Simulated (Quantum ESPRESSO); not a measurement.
# Monolayer ZrBr: surface electronic structure, part 7 of 10

Wanted: the bands by layer, the work function or ionisation potential, and valence spectra of monolayer ZrBr.

Quantum ESPRESSO 7.5; DFT, PBEsol, plane waves, ultrasoft GBRV pseudopotentials, scalar-relativistic (the session's first sound run).

So far, work function, upper face (eV): step 5 (planar potential and vacuum level) 3.56; step 9 (with spin–orbit coupling: planar potential) 3.55.

## 10. With spin–orbit coupling

Level of this step: DFT, PBEsol, plane waves, norm-conserving PseudoDojo pseudopotentials, with spin-orbit coupling (Quantum ESPRESSO).

The bands are solved at chosen points on the fixed potential.

The input, bands.in:

```
&control
  calculation = 'bands'
  prefix = 'pes'
  outdir = './tmp'
  pseudo_dir = './pp'
  verbosity = 'high'
/
&system
  ibrav = 0
  nat = 4
  ntyp = 2
  ecutwfc = 66.0
  ecutrho = 264.0
  occupations = 'smearing'
  nbnd = 54
  smearing = 'fd'
  degauss = 0.00367
  noncolin = .true.
  lspinorb = .true.
/
&electrons
  conv_thr = 4e-09
  mixing_beta = 0.3
  electron_maxstep = 120
  mixing_mode = 'local-TF'
  diago_full_acc = .true.
/
ATOMIC_SPECIES
Br 79.9040 Br.upf
Zr 91.2240 Zr.upf
CELL_PARAMETERS angstrom
 3.531209040 -0.000000000 0.000000000
 1.753471280 3.065089440 0.000000000
 0.000000000 0.000000000 21.101230440
ATOMIC_POSITIONS crystal
Br 0.779914840 0.779914960 0.641562650
Zr 0.445925430 0.445925420 0.554501670
Zr 0.111639530 0.111639470 0.445498360
Br 0.777645140 0.777645090 0.358437320
K_POINTS crystal
62
 0.50000000 0.00000000 0.00000000 1
 0.47500000 0.00000000 0.00000000 1
 0.45000000 0.00000000 0.00000000 1
 0.42500000 0.00000000 0.00000000 1
 0.40000000 0.00000000 0.00000000 1
 0.37500000 0.00000000 0.00000000 1
 ! [... 54 more points ...]
 0.02500000 -0.02500000 0.00000000 1
 0.00000000 0.00000000 0.00000000 1
```

Started as:

```console
> OMP_NUM_THREADS=1 mpirun -n 8 pw.x -nk 8 -in bands.in > bands.out
```

What it wrote:

```text
[banner, memory and clock lines left out]
Program PWSCF v.7.5 starts

          URL

     Atomic positions and unit cell read from directory:
     ./tmp/pes.save/

     G-vector sticks info

     bravais-lattice index     =            0
     lattice parameter (alat)  =       6.6730  a.u.
     unit-cell volume          =    1541.2424 (a.u.)^3
     number of atoms/cell      =            4
     number of atomic types    =            2
     number of electrons       =        38.00
     number of Kohn-Sham states=           54
     kinetic-energy cutoff     =      66.0000  Ry
     charge density cutoff     =     264.0000  Ry
     Exchange-correlation= PBESOL
                           (   1   4  10   8   0   0   0)
     Non magnetic calculation with spin-orbit

     celldm(1)=   6.673018  celldm(2)=   0.000000  celldm(3)=   0.000000
     celldm(4)=   0.000000  celldm(5)=   0.000000  celldm(6)=   0.000000

     crystal axes: (cart. coord. in units of alat)
               a(1) = (   1.000000  -0.000000   0.000000 )
               a(2) = (   0.496564   0.868000   0.000000 )
               a(3) = (   0.000000   0.000000   5.975639 )

     reciprocal axes: (cart. coord. in units 2 pi/alat)
               b(1) = (  1.000000 -0.572078  0.000000 )
               b(2) = (  0.000000  1.152074 -0.000000 )
               b(3) = ( -0.000000  0.000000  0.167346 )

     PseudoPot. # 1 for Br read from file:
     ./pp/Br.upf
     Pseudo is Norm-conserving + core correction, Zval =  7.0
     Generated using ONCVPSP code by D. R. Hamann
     Using radial grid of 1110 points, 10 beta functions with:
                l(1) =   0
                l(2) =   0
                l(3) =   1
                l(4) =   1
                l(5) =   1
                l(6) =   1
                l(7) =   2
                l(8) =   2
                l(9) =   2
               l(10) =   2

     PseudoPot. # 2 for Zr read from file:
     ./pp/Zr.upf
     Pseudo is Norm-conserving + core correction, Zval = 12.0
     Generated using ONCVPSP code by D. R. Hamann
     Using radial grid of 1604 points, 10 beta functions with:
                l(1) =   0
                l(2) =   0
                l(3) =   1
                l(4) =   1
                l(5) =   1
                l(6) =   1
                l(7) =   2
                l(8) =   2
                l(9) =   2
               l(10) =   2

     atomic species   valence    mass     pseudopotential
     Br                7.00    79.90400     Br( 1.00)
     Zr               12.00    91.22400     Zr( 1.00)

     No symmetry found

                                    s                        frac. trans.

      isym =  1     identity

 cryst.   s( 1) = (     1          0          0      )
                  (     0          1          0      )
                  (     0          0          1      )

 cart.    s( 1) = (  1.0000000  0.0000000  0.0000000 )
                  (  0.0000000  1.0000000  0.0000000 )
                  (  0.0000000  0.0000000  1.0000000 )

   Cartesian axes

     site n.     atom                  positions (alat units)
         1        Br     tau(   1) = (   1.1671925   0.6769662   3.8337468  )
         2        Zr     tau(   2) = (   0.6673559   0.3870633   3.3135018  )
         3        Zr     tau(   3) = (   0.1670757   0.0969031   2.6621374  )
         4        Br     tau(   4) = (   1.1637957   0.6749959   2.1418920  )

   Crystallographic axes

     site n.     atom                  positions (cryst. coord.)
         1        Br     tau(   1) = (  0.7799148  0.7799150  0.6415627  )
         2        Zr     tau(   2) = (  0.4459254  0.4459254  0.5545017  )
         3        Zr     tau(   3) = (  0.1116395  0.1116395  0.4454984  )
         4        Br     tau(   4) = (  0.7776451  0.7776451  0.3584373  )

     number of k points=    62  Fermi-Dirac smearing, width (Ry)=  0.0037
                       cart. coord. in units 2pi/alat
        k(    1) = (   0.5000000  -0.2860392   0.0000000), wk =   0.0161290
        k(    2) = (   0.4750000  -0.2717372   0.0000000), wk =   0.0161290
        k(    3) = (   0.4500000  -0.2574353   0.0000000), wk =   0.0161290
        k(    4) = (   0.4250000  -0.2431333   0.0000000), wk =   0.0161290
        k(    5) = (   0.4000000  -0.2288313   0.0000000), wk =   0.0161290
        k(    6) = (   0.3750000  -0.2145294   0.0000000), wk =   0.0161290
        k(    7) = (   0.3500000  -0.2002274   0.0000000), wk =   0.0161290
        k(    8) = (   0.3250000  -0.1859255   0.0000000), wk =   0.0161290
        k(    9) = (   0.3000000  -0.1716235   0.0000000), wk =   0.0161290
        k(   10) = (   0.2750000  -0.1573215   0.0000000), wk =   0.0161290
        k(   11) = (   0.2500000  -0.1430196   0.0000000), wk =   0.0161290
        k(   12) = (   0.2250000  -0.1287176   0.0000000), wk =   0.0161290
        k(   13) = (   0.2000000  -0.1144157   0.0000000), wk =   0.0161290
        k(   14) = (   0.1750000  -0.1001137   0.0000000), wk =   0.0161290
        k(   15) = (   0.1500000  -0.0858118   0.0000000), wk =   0.0161290
        k(   16) = (   0.1250000  -0.0715098   0.0000000), wk =   0.0161290
[...]
cryst. coord.
[...]
k(   55) = (   0.1750000  -0.1750000   0.0000000), wk =   0.0161290
        k(   56) = (   0.1500000  -0.1500000   0.0000000), wk =   0.0161290
        k(   57) = (   0.1250000  -0.1250000   0.0000000), wk =   0.0161290
        k(   58) = (   0.1000000  -0.1000000   0.0000000), wk =   0.0161290
        k(   59) = (   0.0750000  -0.0750000   0.0000000), wk =   0.0161290
        k(   60) = (   0.0500000  -0.0500000   0.0000000), wk =   0.0161290
        k(   61) = (   0.0250000  -0.0250000   0.0000000), wk =   0.0161290
        k(   62) = (   0.0000000   0.0000000   0.0000000), wk =   0.0161290

     Dense  grid:   111679 G-vectors     FFT dimensions: (  36,  36, 216)

     Dynamical RAM for                 wfc:      23.00 MB

     Dynamical RAM for     wfc (w. buffer):      23.00 MB

     Dynamical RAM for           str. fact:       3.41 MB

     Dynamical RAM for           local pot:       0.00 MB

     Dynamical RAM for          nlocal pot:      28.96 MB

     Dynamical RAM for                qrad:       6.83 MB

     Dynamical RAM for          rho,v,vnew:      46.08 MB

     Dynamical RAM for           G-vectors:       7.24 MB

     Dynamical RAM for          h,s,v(r/c):       0.53 MB

     Dynamical RAM for          <psi|beta>:       0.22 MB

     Dynamical RAM for                 psi:      45.99 MB

     Dynamical RAM for                hpsi:      45.99 MB

     Dynamical RAM for      wfcinit/wfcrot:      34.56 MB

     The potential is recalculated from file :
     ./tmp/pes.save/charge-density

     Starting wfcs are   56 randomized atomic wfcs

     Band Structure Calculation
     Davidson diagonalization with overlap

     Computing kpt #:     1  of     8 on this pool

     Computing kpt #:     2  of     8 on this pool

     Computing kpt #:     3  of     8 on this pool

     Computing kpt #:     4  of     8 on this pool

     Computing kpt #:     5  of     8 on this pool

     Computing kpt #:     6  of     8 on this pool

     Computing kpt #:     7  of     8 on this pool

     Computing kpt #:     8  of     8 on this pool

     ethr =  1.05E-11,  avg # of iterations = 55.5

     End of band structure calculation

          k = 0.5000-0.2860 0.0000 ( 13954 PWs)   bands (ev):

   -46.8903 -46.8903 -46.8550 -46.8550 -26.2440 -26.2440 -26.1802 -26.1802
   -24.5942 -24.5942 -24.5352 -24.5352 -24.3547 -24.3547 -24.2238 -24.2238
   -14.2388 -14.2388 -14.2312 -14.2312  -4.4075  -4.4075  -4.4046  -4.4046
    -2.8791  -2.8791  -2.8501  -2.8501  -1.9519  -1.9519  -1.8533  -1.8533
     0.3200   0.3200   1.3211   1.3211   1.3807   1.3807   2.6187   2.6187
     3.3264   3.3264   5.5268   5.5268   5.6536   5.6536   5.7188   5.7188
     5.7365   5.7365   6.1624   6.1624   6.2906   6.2906

          k = 0.4750-0.2717 0.0000 ( 13960 PWs)   bands (ev):

   -46.8909 -46.8909 -46.8547 -46.8547 -26.2446 -26.2446 -26.1783 -26.1783
   -24.5944 -24.5944 -24.5337 -24.5337 -24.3542 -24.3542 -24.2232 -24.2232
   -14.2433 -14.2433 -14.2347 -14.2347  -4.4033  -4.4033  -4.3798  -4.3798
    -2.8857  -2.8857  -2.8501  -2.8501  -1.9480  -1.9480  -1.8496  -1.8496
     0.3253   0.3253   1.2817   1.2817   1.4095   1.4095   2.6235   2.6235
     3.3232   3.3232   5.4664   5.4664   5.5154   5.5154   5.7153   5.7153
     5.8853   5.8853   6.0536   6.0536   6.2831   6.2831

          k = 0.4500-0.2574 0.0000 ( 13963 PWs)   bands (ev):

   -46.8927 -46.8927 -46.8539 -46.8539 -26.2461 -26.2461 -26.1727 -26.1727
   -24.5950 -24.5950 -24.5293 -24.5293 -24.3526 -24.3526 -24.2213 -24.2213
   -14.2564 -14.2563 -14.2455 -14.2454  -4.3716  -4.3715  -4.3254  -4.3254
    -2.9025  -2.9024  -2.8536  -2.8536  -1.9361  -1.9361  -1.8385  -1.8385
[...]
5.8174   5.8174   6.0486   6.0486   6.2687   6.2687

          k = 0.4250-0.2431 0.0000 ( 13963 PWs)   bands (ev):

[...]
5.6952   5.6952   6.1745   6.1745   6.2550   6.2550

          k = 0.4000-0.2288 0.0000 ( 13973 PWs)   bands (ev):

[...]
5.6272   5.6272   6.2149   6.2149   6.2878   6.2878

          k = 0.3750-0.2145 0.0000 ( 13957 PWs)   bands (ev):

[...]
5.5350   5.5350   6.1962   6.1962   6.3294   6.3294

          k = 0.3500-0.2002 0.0000 ( 13959 PWs)   bands (ev):

[...]
5.4254   5.4255   6.1697   6.1697   6.3215   6.3215

          k = 0.3250-0.1859 0.0000 ( 13961 PWs)   bands (ev):

[...]
5.3062   5.3062   6.1374   6.1374   6.2622   6.2622

          k = 0.3000-0.1716 0.0000 ( 13977 PWs)   bands (ev):

[...]
5.1831   5.1831   6.0976   6.0976   6.1610   6.1610

          k = 0.2750-0.1573 0.0000 ( 13991 PWs)   bands (ev):

[...]
5.0599   5.0600   6.0106   6.0106   6.0700   6.0700

          k = 0.2500-0.1430 0.0000 ( 13983 PWs)   bands (ev):

[...]
4.9391   4.9391   5.8582   5.8582   6.0216   6.0216

          k = 0.2250-0.1287 0.0000 ( 13971 PWs)   bands (ev):

[...]
4.8219   4.8219   5.6953   5.6953   5.9748   5.9748

          k = 0.2000-0.1144 0.0000 ( 13982 PWs)   bands (ev):

[...]
4.7090   4.7090   5.5378   5.5378   5.9278   5.9278

          k = 0.1750-0.1001 0.0000 ( 13988 PWs)   bands (ev):

[...]
4.6015   4.6015   5.4003   5.4003   5.8814   5.8814

          k = 0.1500-0.0858 0.0000 ( 13987 PWs)   bands (ev):

[...]
4.5007   4.5007   5.2980   5.2980   5.8366   5.8367

          k = 0.1250-0.0715 0.0000 ( 13994 PWs)   bands (ev):

[...]
4.4089   4.4089   5.2437   5.2437   5.7938   5.7938

[...]
k = 0.0000 0.0000 0.0000 ( 13973 PWs)   bands (ev):

[...]
k = 0.0250 0.0145 0.0000 ( 13979 PWs)   bands (ev):

[...]
k = 0.0500 0.0290 0.0000 ( 13973 PWs)   bands (ev):

[...]
k = 0.0750 0.0435 0.0000 ( 13975 PWs)   bands (ev):

[...]
k = 0.1000 0.0580 0.0000 ( 13985 PWs)   bands (ev):

[...]
k = 0.1250 0.0725 0.0000 ( 13995 PWs)   bands (ev):

[...]
k = 0.1500 0.0870 0.0000 ( 14005 PWs)   bands (ev):

[...]
k = 0.1750 0.1015 0.0000 ( 13995 PWs)   bands (ev):

[...]
k = 0.2000 0.1160 0.0000 ( 13991 PWs)   bands (ev):

[...]
k = 0.2250 0.1305 0.0000 ( 13981 PWs)   bands (ev):

[...]
k = 0.2500 0.1450 0.0000 ( 13983 PWs)   bands (ev):

[...]
k = 0.2750 0.1595 0.0000 ( 13983 PWs)   bands (ev):

[...]
k = 0.3000 0.1740 0.0000 ( 13985 PWs)   bands (ev):

[...]
k = 0.3250 0.1885 0.0000 ( 13971 PWs)   bands (ev):

[...]
k = 0.3500 0.2030 0.0000 ( 13961 PWs)   bands (ev):

[...]
k = 0.3750 0.2175 0.0000 ( 13953 PWs)   bands (ev):

[...]
k = 0.4000 0.2320 0.0000 ( 13959 PWs)   bands (ev):

[...]
k = 0.4250 0.2465 0.0000 ( 13975 PWs)   bands (ev):

[...]
k = 0.4500 0.2610 0.0000 ( 13949 PWs)   bands (ev):

[...]
k = 0.4750 0.2755 0.0000 ( 13954 PWs)   bands (ev):

[...]
k = 0.5000 0.2900 0.0000 ( 13938 PWs)   bands (ev):

[...]
k = 0.2000-0.3448 0.0000 ( 13961 PWs)   bands (ev):

[...]
k = 0.1750-0.3017 0.0000 ( 13967 PWs)   bands (ev):

[...]
5.3831   5.3831   5.6599   5.6599   6.4078   6.4078

          k = 0.1500-0.2586 0.0000 ( 13959 PWs)   bands (ev):

[...]
5.0467   5.0467   5.6236   5.6236   6.1533   6.1533

          k = 0.1250-0.2155 0.0000 ( 13983 PWs)   bands (ev):

[...]
4.7731   4.7731   5.6230   5.6230   5.8503   5.8503

          k = 0.1000-0.1724 0.0000 ( 13995 PWs)   bands (ev):

[...]
4.5738   4.5738   5.5516   5.5516   5.6290   5.6290

          k = 0.0750-0.1293 0.0000 ( 14013 PWs)   bands (ev):

[...]
4.4259   4.4259   5.3435   5.3435   5.6115   5.6115

          k = 0.0500-0.0862 0.0000 ( 13983 PWs)   bands (ev):

[...]
4.3012   4.3012   5.3013   5.3013   5.5229   5.5230

          k = 0.0250-0.0431 0.0000 ( 13987 PWs)   bands (ev):

[...]
0.2685   0.2685   0.8122   0.8122   2.5274   2.5274   2.6459   2.6459
     3.2193   3.2193   3.2885   3.2885   3.3189   3.3189   4.1142   4.1142
     4.2141   4.2141   5.3194   5.3194   5.4233   5.4233

          k = 0.0000 0.0000 0.0000 ( 13973 PWs)   bands (ev):

   -46.9545 -46.9545 -46.8473 -46.8473 -26.2460 -26.2460 -25.9789 -25.9789
   -24.6050 -24.6050 -24.2911 -24.2911 -24.2228 -24.2228 -24.1471 -24.1471
   -14.8399 -14.8399 -14.8082 -14.8082  -3.9969  -3.9969  -3.5975  -3.5975
    -1.4706  -1.4706  -1.3507  -1.3507  -1.1418  -1.1418  -1.0127  -1.0127
     0.2340   0.2340   0.8046   0.8046   2.5872   2.5872   2.6525   2.6525
     3.2035   3.2035   3.2723   3.2723   3.2912   3.2912   4.1349   4.1349
     4.1850   4.1850   5.2173   5.2173   5.5707   5.5707

     XML data file, pseudopotentials, collected wavefunctions

                                        0.00s GPU  (     367 calls)
```

The job ended after 8.2 min (8 MPI ranks of Arm Neoverse N1, shared host).

The electronic bands at the labelled points (eV, zero at the Fermi level; # counts the bands kept):

```
    point    #13    #14   #15   #16   #17   #18   #19   #20
        S  -1.13  -1.13  0.11  0.11  0.81  0.81  3.02  3.02
  halfway  -0.85  -0.85  0.43  0.43  0.54  0.54  1.26  1.26
        Γ   0.07   0.07  0.14  0.14  0.69  0.69  0.76  0.76
  halfway  -0.83  -0.83  0.41  0.41  0.56  0.56  1.26  1.26
        N  -1.12  -1.12  0.12  0.12  0.79  0.79  3.03  3.03
jump to P  -1.12  -1.12  0.12  0.12  0.79  0.79  3.03  3.03
  halfway  -1.16  -1.16  0.91  0.91  1.26  1.26  1.44  1.44
        Γ   0.07   0.07  0.14  0.14  0.69  0.69  0.76  0.76
```

Of the bands kept, 2 cross the Fermi level on this path (spinor bands, one electron each).

(Part 7 of 10 ends here.)

[Logs are printed without paths, hosts, clocks, repeated set-up lines and the standing remarks that a program may print on its own settings, such as how far it seeks lower states.]

[Hosts, paths, dates, database ids (printed as entryN), source tags and the programs' standing remarks are cut or masked in the printed files.]

[Maps of the electrostatic potential energy from the unnamed code leave out the sawtooth potential of an applied field or a dipole correction, so their vacuum need not be flat; work functions include it.]
